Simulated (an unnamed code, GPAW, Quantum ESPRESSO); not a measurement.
# Angle-resolved view of monolayer LiC12, part 3 of 9

Wanted: the bands by layer, the work function or ionisation potential, and valence spectra of monolayer LiC12.

unnamed code, Quantum ESPRESSO 7.5 and GPAW 26.7.0; DFT, LDA, plane-wave PAW, default files, scalar-relativistic (the session's first sound run).

So far, work function, upper face (eV): step 3 (relaxation) 3.63.

**4. Layer-resolved bands, DOS and potential (continued)**

A(k,E), middle over k along the path and E. Zero: Fermi level.

Ten even steps from '0' (0.00 eV⁻¹) to '9' (0.50 eV⁻¹), each cell a mean:
```
410188100000000000049600000035
442101872000000015851100000013
015310015777667772011000000010
000431000000100000110000000110
000034210000000001200000001200
000002521000000012000111122000
000000053100000131100000210000
000000003411001213333332100000
000000000141113430000000000000
000000000016573000000000000000
000000000011511000000000000000
000000000127473100000000000000
000000001151004510000000000000
000000013600000233100000000000
000001133000000021333200000000
000011640000000002110133310000
001126100000000000210000023000
211640000000000000020000000211
246100000000000000003100001352
941000000000000000000222111259
231100000000000000000135667631
003201000000000000000132211000
```
Columns: k along the path (Å⁻¹) from 0 to 2.33; rows upwards: E (eV) from -7.7 to 3.7.

Peaks of A(k,E) at the labelled points: for each region the eleven nearest the zero at most, each over 6 % of that point's highest, and the highest may be left out; weight and spread sum the levels within three half widths or 0.3 eV, so near peaks share levels. Peaks of the spectral function, the first 40 of 67 rows:

```
point  weight on  E (eV)  A (1/eV)  weight near the peak  rms spread of levels (eV)
    K      total   -6.88     24.61                     6                      0.045
    K      total   -6.44     13.69                     3                      0.066
    K      total   -6.32     8.133                     3                      0.066
    K      total   -5.82     6.893                     1                          0
    K      total   -5.52     12.82                     3                      0.143
    K      total    3.22     12.94                     2                          0
    K      total    3.56     6.774                     1                          0
    K        top   -6.88     11.05                 2.689                      0.044
    K        top   -6.44     4.322                 0.932                      0.066
    K        top   -6.32     2.571                 0.932                      0.066
    K        top   -5.82     2.317                 0.335                          0
    K        top   -5.52      4.39                 1.019                      0.142
    K        top    3.22     3.939                 0.608                          0
    K        top    3.56     2.186                 0.322                          0
    K     middle   -6.94      0.21                 0.037                      0.038
    K     middle   -6.44     1.427                  0.31                      0.064
    K     middle   -6.32     0.742                  0.31                      0.064
    K     middle   -5.82     0.253                 0.036                          0
    K     middle   -5.52     0.354                 0.091                      0.148
    K     middle    3.22     1.302                 0.203                          0
    K     middle    3.56     0.446                 0.066                          0
    Γ      total   -4.08     24.83                     4                      0.007
    Γ      total      -2     12.71                     2                          0
    Γ      total    -1.5     12.76                     2                          0
    Γ      total   -1.04     13.71                     4                      0.098
    Γ      total   -0.84     13.49                     4                      0.098
    Γ      total    2.28     6.327                     1                          0
    Γ      total    3.08     6.329                     1                          0
    Γ        top   -4.08     11.34                 1.827                      0.007
    Γ        top      -2       3.8                 0.597                          0
    Γ        top    -1.5     4.048                 0.634                          0
    Γ        top   -1.04     4.735                 1.386                      0.098
    Γ        top   -0.84     4.679                 1.386                      0.098
    Γ        top    2.28       2.1                 0.332                          0
    Γ        top    3.08     2.585                 0.411                          0
    Γ     middle      -2     1.529                 0.242                          0
    Γ     middle    -1.5     1.008                 0.159                          0
    Γ     middle   -1.04     0.356                 0.095                      0.098
    Γ     middle   -0.84     0.312                 0.095                      0.098
    Γ     middle    2.28     1.456                 0.232                          0
```

The DOS has structure finer than the step of the table below, so its rows give means over 1 eV, whole bins alone (the curve runs from -22.4 to 5.97 eV). Peaks (eV: height): total -8.5: 7.31, -7.5: 7.16, -6.3: 5.33, 5.9: 5.69; C 2p -8.5: 6.48, -7.5: 6.77, -6.3: 5.11, -5.4: 4.51; C 2s -20.2: 1.59, -19.5: 1.55, -19.0: 1.57, -15.7: 1.68; Li 2p* 4.1: 2.38, 5.2: 3.48, 5.9: 4.50; Li 2s 3.1: 0.536, 3.6: 0.555, 4.0: 0.494, 5.2: 0.504.

* holds the states left over by the projection beside any projected weight of its own. DOS against E, zero at the Fermi level; means over each step; values in states/eV/cell:

| E (eV) | total | C 2p | C 2s | Li 2p* | Li 2s |
| --- | --- | --- | --- | --- | --- |
| -21 | 0.161 | 0.00522 | 0.142 | 0 | 0.0126 |
| -20 | 1.80 | 0.274 | 1.45 | 0 | 0.0626 |
| -19 | 1.88 | 0.572 | 1.27 | 0 | 0.0218 |
| -18 | 1.85 | 0.712 | 1.11 | 0 | 0.00779 |
| -17 | 1.95 | 0.856 | 1.06 | 0 | 0.00449 |
| -16 | 2.15 | 1.00 | 1.12 | 0 | 0.00248 |
| -15 | 1.77 | 0.813 | 0.938 | 0 | 7.1e-4 |
| -14 | 1.97 | 1.31 | 0.639 | 0 | 0.00229 |
| -13 | 2.17 | 1.44 | 0.707 | 0 | 0.00137 |
| -12 | 1.96 | 1.39 | 0.549 | 0.00993 | 0.00120 |
| -11 | 2.22 | 1.74 | 0.464 | 0.0174 | 0.00141 |
| -10 | 2.24 | 1.85 | 0.371 | 0.0158 | 0.00207 |
| -9 | 3.48 | 3.09 | 0.325 | 0.0435 | 0.0269 |
| -8 | 5.25 | 4.92 | 0.257 | 0.0554 | 0.0222 |
| -7 | 4.82 | 4.61 | 0.152 | 0.0351 | 0.0155 |
| -6 | 3.92 | 3.80 | 0.0844 | 0.0228 | 0.0119 |
| -5 | 3.51 | 3.46 | 0.0312 | 0.0198 | 0.00492 |
| -4 | 2.85 | 2.82 | 0.00353 | 0.0219 | 0.00115 |
| -3 | 1.53 | 1.52 | 3.9e-4 | 0.0123 | 1.1e-4 |
| -2 | 0.492 | 0.488 | 6.1e-5 | 0.00419 | 2.6e-6 |
| -1 | 0.335 | 0.327 | 1.2e-5 | 0.00773 | 4.9e-5 |
| 0 | 1.71 | 1.63 | 1.8e-4 | 0.0769 | 0.00131 |
| 1 | 2.02 | 1.92 | 3.7e-4 | 0.0976 | 5.8e-4 |
| 2 | 1.69 | 1.45 | 0.0113 | 0.135 | 0.0962 |
| 3 | 2.31 | 1.22 | 0.0319 | 0.614 | 0.443 |
| 4 | 3.11 | 1.03 | 0.0146 | 1.73 | 0.336 |
| 5 | 3.62 | 0.910 | 0.0141 | 2.43 | 0.265 |

Simulated valence spectra by photon energy, shown to 13 eV, since a deeper line would dwarf them at some energies; the 100 % can be that line's tail at the edge; this run's widths, added to any smearing of the DOS itself: Gaussian 0.45 eV, Lorentzian 0.05 eV plus 0.03 an eV of depth. Intensity against binding energy, zero at the Fermi level; values in % of the maximum within 13 eV:

| binding energy (eV) | 21.2 eV | 150 eV | 1486.7 eV | 2984.3 eV | 5414.7 eV |
| --- | --- | --- | --- | --- | --- |
| -1.0 | 0.498 | 0.671 | 0.596 | 0.548 | 0.528 |
| -0.5 | 1.05 | 1.16 | 0.758 | 0.648 | 0.602 |
| 0.0 | 14.5 | 12.8 | 3.89 | 2.24 | 1.55 |
| 0.5 | 14.0 | 12.4 | 3.82 | 2.23 | 1.56 |
| 1.0 | 7.79 | 7.06 | 2.44 | 1.57 | 1.20 |
| 1.5 | 6.01 | 5.55 | 2.10 | 1.43 | 1.14 |
| 2.0 | 9.41 | 8.52 | 2.96 | 1.90 | 1.45 |
| 2.5 | 17.9 | 15.9 | 5.00 | 2.98 | 2.13 |
| 3.0 | 29.1 | 25.6 | 7.72 | 4.41 | 3.03 |
| 3.5 | 39.4 | 34.7 | 10.3 | 5.82 | 3.94 |
| 4.0 | 52.4 | 46.1 | 13.8 | 7.88 | 5.38 |
| 4.5 | 63.0 | 55.9 | 17.8 | 10.7 | 7.70 |
| 5.0 | 63.5 | 57.1 | 19.9 | 12.9 | 9.87 |
| 5.5 | 67.8 | 62.4 | 25.0 | 17.5 | 14.4 |
| 6.0 | 66.3 | 61.9 | 26.4 | 19.1 | 16.1 |
| 6.5 | 76.3 | 73.4 | 35.9 | 27.8 | 24.4 |
| 7.0 | 83.6 | 80.4 | 39.2 | 30.3 | 26.6 |
| 7.5 | 99.4 | 99.3 | 55.9 | 45.6 | 41.3 |
| 8.0 | 81.4 | 83.0 | 49.7 | 41.4 | 37.9 |
| 8.5 | 76.4 | 86.2 | 67.2 | 60.1 | 57.2 |
| 9.0 | 51.4 | 60.5 | 51.0 | 46.4 | 44.4 |
| 9.5 | 50.0 | 67.9 | 71.9 | 68.2 | 66.6 |
| 10.0 | 33.7 | 48.8 | 54.4 | 52.0 | 51.0 |
| 10.5 | 36.4 | 60.7 | 76.4 | 74.3 | 73.4 |
| 11.0 | 21.2 | 48.6 | 61.9 | 60.3 | 59.6 |
| 11.5 | - | 58.5 | 81.7 | 80.5 | 80.0 |
| 12.0 | - | 49.8 | 74.7 | 74.2 | 74.0 |
| 12.5 | - | 58.3 | 92.3 | 92.2 | 92.1 |

Maxima picked by a test of local sharpness, so broad peaks and shoulders can be missing; peaks within 0.45 eV of a curve's cut are left out. Valence peaks, by row, the first 40 of 53 rows:

```
photon energy (eV)  binding energy (eV)  height (% of the maximum within 13 eV)  main shell  its share (%)
              21.2                 10.5                                   36.55        C 2p          95.19
              21.2                  9.4                                   51.23        C 2p          96.81
              21.2                  8.4                                   78.07        C 2p          98.17
              21.2                 7.55                                     100        C 2p          98.99
              21.2                  5.6                                   68.32        C 2p          99.56
              21.2                  4.8                                   65.15        C 2p          99.79
              21.2                  0.2                                    19.9        C 2p          99.86
               150                19.25                                   75.47        C 2s          89.54
               150                17.25                                   72.84        C 2s          82.24
               150                16.45                                   73.45        C 2s          80.34
               150                 15.6                                   77.33        C 2s          79.52
               150                13.55                                   63.45        C 2s          63.91
               150                 12.8                                   62.19        C 2s          63.27
               150                 11.6                                   59.44        C 2s          54.29
               150                 10.6                                   61.84        C 2p          52.32
               150                 9.45                                    68.3        C 2p          63.31
               150                 8.45                                   87.05        C 2p           76.1
               150                 7.55                                     100        C 2p          85.77
               150                  5.6                                   63.12        C 2p          93.31
               150                  4.8                                    58.3        C 2p          96.52
               150                  0.2                                   17.47        C 2p          98.57
              1487                19.55                                   164.7        C 2s          98.84
              1487                16.45                                   144.5        C 2s          97.34
              1487                 15.6                                   150.8        C 2s          97.21
              1487                13.55                                   102.7        C 2s          94.09
              1487                12.85                                     100        C 2s          93.98
              1487                 11.6                                   84.12        C 2s          91.44
              1487                 10.6                                   78.83        C 2s          89.11
              1487                 9.55                                    72.6        C 2s          84.75
              1487                  8.5                                   67.65        C 2s          74.21
              1487                 7.55                                    56.5        C 2s          59.63
              1487                 5.65                                   25.61        C 2p          60.64
              1487                  0.2                                   5.138        C 2p          88.77
              2984                19.55                                     169        C 2s           99.4
              2984                16.45                                   147.1        C 2s          98.69
              2984                 15.6                                   153.4        C 2s          98.63
              2984                13.55                                   102.8        C 2s          97.04
              2984                12.85                                     100        C 2s          96.99
              2984                 11.6                                   82.98        C 2s          95.66
              2984                 10.6                                   76.79        C 2s          94.41
```

From the Fermi level. The planar mean, electrostatic potential by z:

| z (Å) | planar mean, electrostatic potential (eV) |
| --- | --- |
| 0.0 | 3.63 |
| 0.5 | 3.63 |
| 1.0 | 3.63 |
| 1.5 | 3.63 |
| 2.0 | 3.63 |
| 2.5 | 3.63 |
| 3.0 | 3.63 |
| 3.5 | 3.63 |
| 4.0 | 3.63 |
| 4.5 | 3.63 |
| 5.0 | 3.62 |
| 5.5 | 3.58 |
| 6.0 | 3.35 |
| 6.5 | 1.94 |
| 7.0 | -6.15 |
| 7.5 | -28.0 |
| 8.0 | -16.3 |
| 8.5 | -1.02 |
| 9.0 | -0.480 |
| 9.5 | -1.10 |
| 10.0 | -0.00357 |
| 10.5 | -6.54 |
| 11.0 | -28.0 |
| 11.5 | -16.3 |
| 12.0 | 0.0905 |
| 12.5 | 3.01 |
| 13.0 | 3.53 |
| 13.5 | 3.61 |
| 14.0 | 3.63 |
| 14.5 | 3.63 |
| 15.0 | 3.63 |
| 15.5 | 3.63 |
| 16.0 | 3.63 |
| 16.5 | 3.63 |
| 17.0 | 3.63 |
| 17.5 | 3.63 |
| 18.0 | 3.63 |
| 18.5 | 3.63 |

The intensity has structure finer than the step of the table below, so its rows give means over 1 eV, whole bins alone (the curve runs from -22.4 to 1.38 eV). Peaks (eV: height): C K -7.5: 99.6, -0.1: 23.1; C K, E along x -9.5: 67.4, -8.5: 83.9, -7.5: 109; C K, E along y -9.5: 67.4, -8.5: 83.9, -7.5: 109; C K, E along z -4.1: 131, -0.1: 66.0.

Shapes are the site's partial DOS without matrix elements, which overweights lines from ligand s bands. Intensity against emission energy less the core level's binding energy, zero at the Fermi level; means over each step; values in % of the unpolarised maximum:

| emission energy less the core level's binding energy (eV) | C K | C K, E along x | C K, E along y | C K, E along z |
| --- | --- | --- | --- | --- |
| -21 | 1.50 | 2.18 | 2.18 | 0.139 |
| -20 | 5.21 | 7.72 | 7.72 | 0.199 |
| -19 | 9.68 | 14.4 | 14.4 | 0.242 |
| -18 | 12.6 | 18.8 | 18.8 | 0.272 |
| -17 | 15.0 | 22.4 | 22.4 | 0.311 |
| -16 | 17.0 | 25.3 | 25.3 | 0.369 |
| -15 | 16.6 | 24.7 | 24.7 | 0.438 |
| -14 | 21.7 | 32.3 | 32.3 | 0.543 |
| -13 | 25.4 | 37.7 | 37.7 | 0.739 |
| -12 | 25.7 | 37.9 | 37.9 | 1.09 |
| -11 | 31.3 | 46.0 | 46.0 | 1.94 |
| -10 | 36.8 | 52.0 | 52.0 | 6.43 |
| -9 | 55.0 | 62.5 | 62.5 | 40.2 |
| -8 | 82.8 | 86.2 | 86.2 | 76.0 |
| -7 | 82.3 | 81.8 | 81.8 | 83.3 |
| -6 | 67.7 | 56.5 | 56.5 | 90.2 |
| -5 | 62.4 | 42.5 | 42.5 | 102 |
| -4 | 50.6 | 17.3 | 17.3 | 117 |
| -3 | 28.6 | 2.03 | 2.03 | 81.9 |
| -2 | 10.6 | 1.05 | 1.05 | 29.6 |
| -1 | 7.62 | 0.704 | 0.704 | 21.4 |
| 0 | 11.7 | 0.525 | 0.525 | 32.9 |

Window up to 6.0 eV. Shell moments, by row:

| element | shell | occupied states an atom | centre of occupied part (eV) | rms width of occupied part (eV) | centre up to the window's top (eV) | rms width up to the window's top (eV) |
| --- | --- | --- | --- | --- | --- | --- |
| C | 2s | 0.8896 | -15.58 | 3.665 | -15.42 | 4.073 |
| C | 2p | 3.138 | -8.498 | 4.244 | -6.586 | 5.72 |
| Li | 2s | 0.204 | -14.36 | 5.96 | 1.354 | 6.772 |
| Li | 2p* | 0.2928 | -6.584 | 3.177 | 4.225 | 2.56 |

The spectra weight each projected shell by its atomic cross section (Dirac–Hartree–Slater) and angular factor, for unpolarised light with the analyser at 54.7° from the beam. Broadening, on top of any smearing of the DOS itself: a Gaussian of 0.45 eV and a Lorentzian of 0.05 eV plus 0.03 times the binding energy (full widths), Fermi edge at 77 K. Each atom is damped by exp[−depth/(λ cos θ)], θ = 30° from the normal, λ from the universal curve. Curves are cut 10 eV under the photon energy, above any shell that the free atom's threshold puts out of reach, or at the lower edge of the window: 11.2 eV at 21.2 eV, 22.4 eV at 150 eV, 22.4 eV at 1486.7 eV, 22.4 eV at 2984.3 eV and 22.4 eV at 5414.7 eV. A star in tables and legends marks shells that hold the states left over by the projection (0.6 % of the filled ones), a stand-in for orbitals that the files don't project on. Dipole terms alone, which is rough above 3 keV; no background, satellites or final-state effects.

How the area divides among the shells (%):

| shell | 21.2 eV | 150 eV | 1486.7 eV | 2984.3 eV | 5414.7 eV |
| --- | --- | --- | --- | --- | --- |
| C 2s | 1.1 | 50.1 | 90.0 | 94.9 | 97.0 |
| C 2p | 98.8 | 49.8 | 9.9 | 5.1 | 3.0 |

Regions along c: top from 10.7 to 15.1 Å, middle from 8.8 to 10.0 Å.

States with weight above 0.08 nearest the zero at K of the zone, within the window kept, -8.0 to 4.0 eV (levels that the program groups as degenerate share a row):

| E (eV) | weight, total | weight, top | weight, middle |
| --- | --- | --- | --- |
| -6.85 | 1.00 | 0.45 | 0.00 |
| -6.83 | 1.00 | 0.45 | 0.00 |
| -6.45 | 2.00 | 0.62 | 0.22 |
| -6.31 | 1.00 | 0.31 | 0.09 |
| -5.82 | 1.00 | 0.34 | 0.04 |
| -5.51 | 2.00 | 0.68 | 0.05 |
| 3.22 | 2.00 | 0.61 | 0.20 |
| 3.55 | 1.00 | 0.32 | 0.07 |
| 3.93 | 1.00 | 0.35 | 0.03 |
| 3.98 | 2.00 | 0.70 | 0.04 |

States with weight above 0.08 nearest the zero at Γ of the zone, within the window kept, -8.0 to 4.0 eV (levels that the program groups as degenerate share a row):

```csv
E (eV),"weight, total","weight, top","weight, middle"
-4.08,2.00,0.91,0.01
-4.07,2.00,0.91,0.00
-1.99,2.00,0.60,0.24
-1.49,2.00,0.63,0.16
-1.04,2.00,0.69,0.05
-0.84,2.00,0.69,0.04
2.27,1.00,0.33,0.23
3.09,1.00,0.41,0.01
3.77,1.00,0.06,0.09
```

States with weight above 0.08 nearest the zero at M of the zone, within the window kept, -8.0 to 4.0 eV (levels that the program groups as degenerate share a row):

| E (eV) | weight, total | weight, top | weight, middle |
| --- | --- | --- | --- |
| -7.49 | 1.00 | 0.45 | 0.00 |
| -7.47 | 1.00 | 0.45 | 0.00 |
| -7.14 | 1.00 | 0.33 | 0.10 |
| -7.04 | 1.00 | 0.31 | 0.10 |
| -6.44 | 1.00 | 0.34 | 0.03 |
| -6.21 | 1.00 | 0.34 | 0.03 |
| -4.17 | 1.00 | 0.31 | 0.11 |
| -3.31 | 1.00 | 0.34 | 0.03 |
| -0.01 | 1.00 | 0.30 | 0.11 |
| 0.70 | 1.00 | 0.34 | 0.03 |

The largest force component on a free atom is 0.043 eV/Å, a little over the usual target of 0.03 eV/Å. At the Fermi level the DOS is 1.93 states/eV a cell, and on the broadened curves C 2p holds 95 % of the total there.

Measured cost: 8.1 s on 4 threads of Intel Xeon Platinum 8488C (Sapphire Rapids), shared host (unnamed code, SCF, states at listed k-points, fields at the nuclei and DOS, LDA, LiC12, 13 atoms, k-mesh 12×12×1, cutoff 420 eV).

(Part 3 of 9 ends here.)

[Logs are printed without paths, hosts, clocks, repeated set-up lines and the standing remarks that a program may print on its own settings, such as how far it seeks lower states.]

[Hosts, paths, dates, database ids (printed as entryN), source tags and the programs' standing remarks are cut or masked in the printed files.]

[Maps of the electrostatic potential energy from the unnamed code leave out the sawtooth potential of an applied field or a dipole correction, so their vacuum need not be flat; work functions include it.]
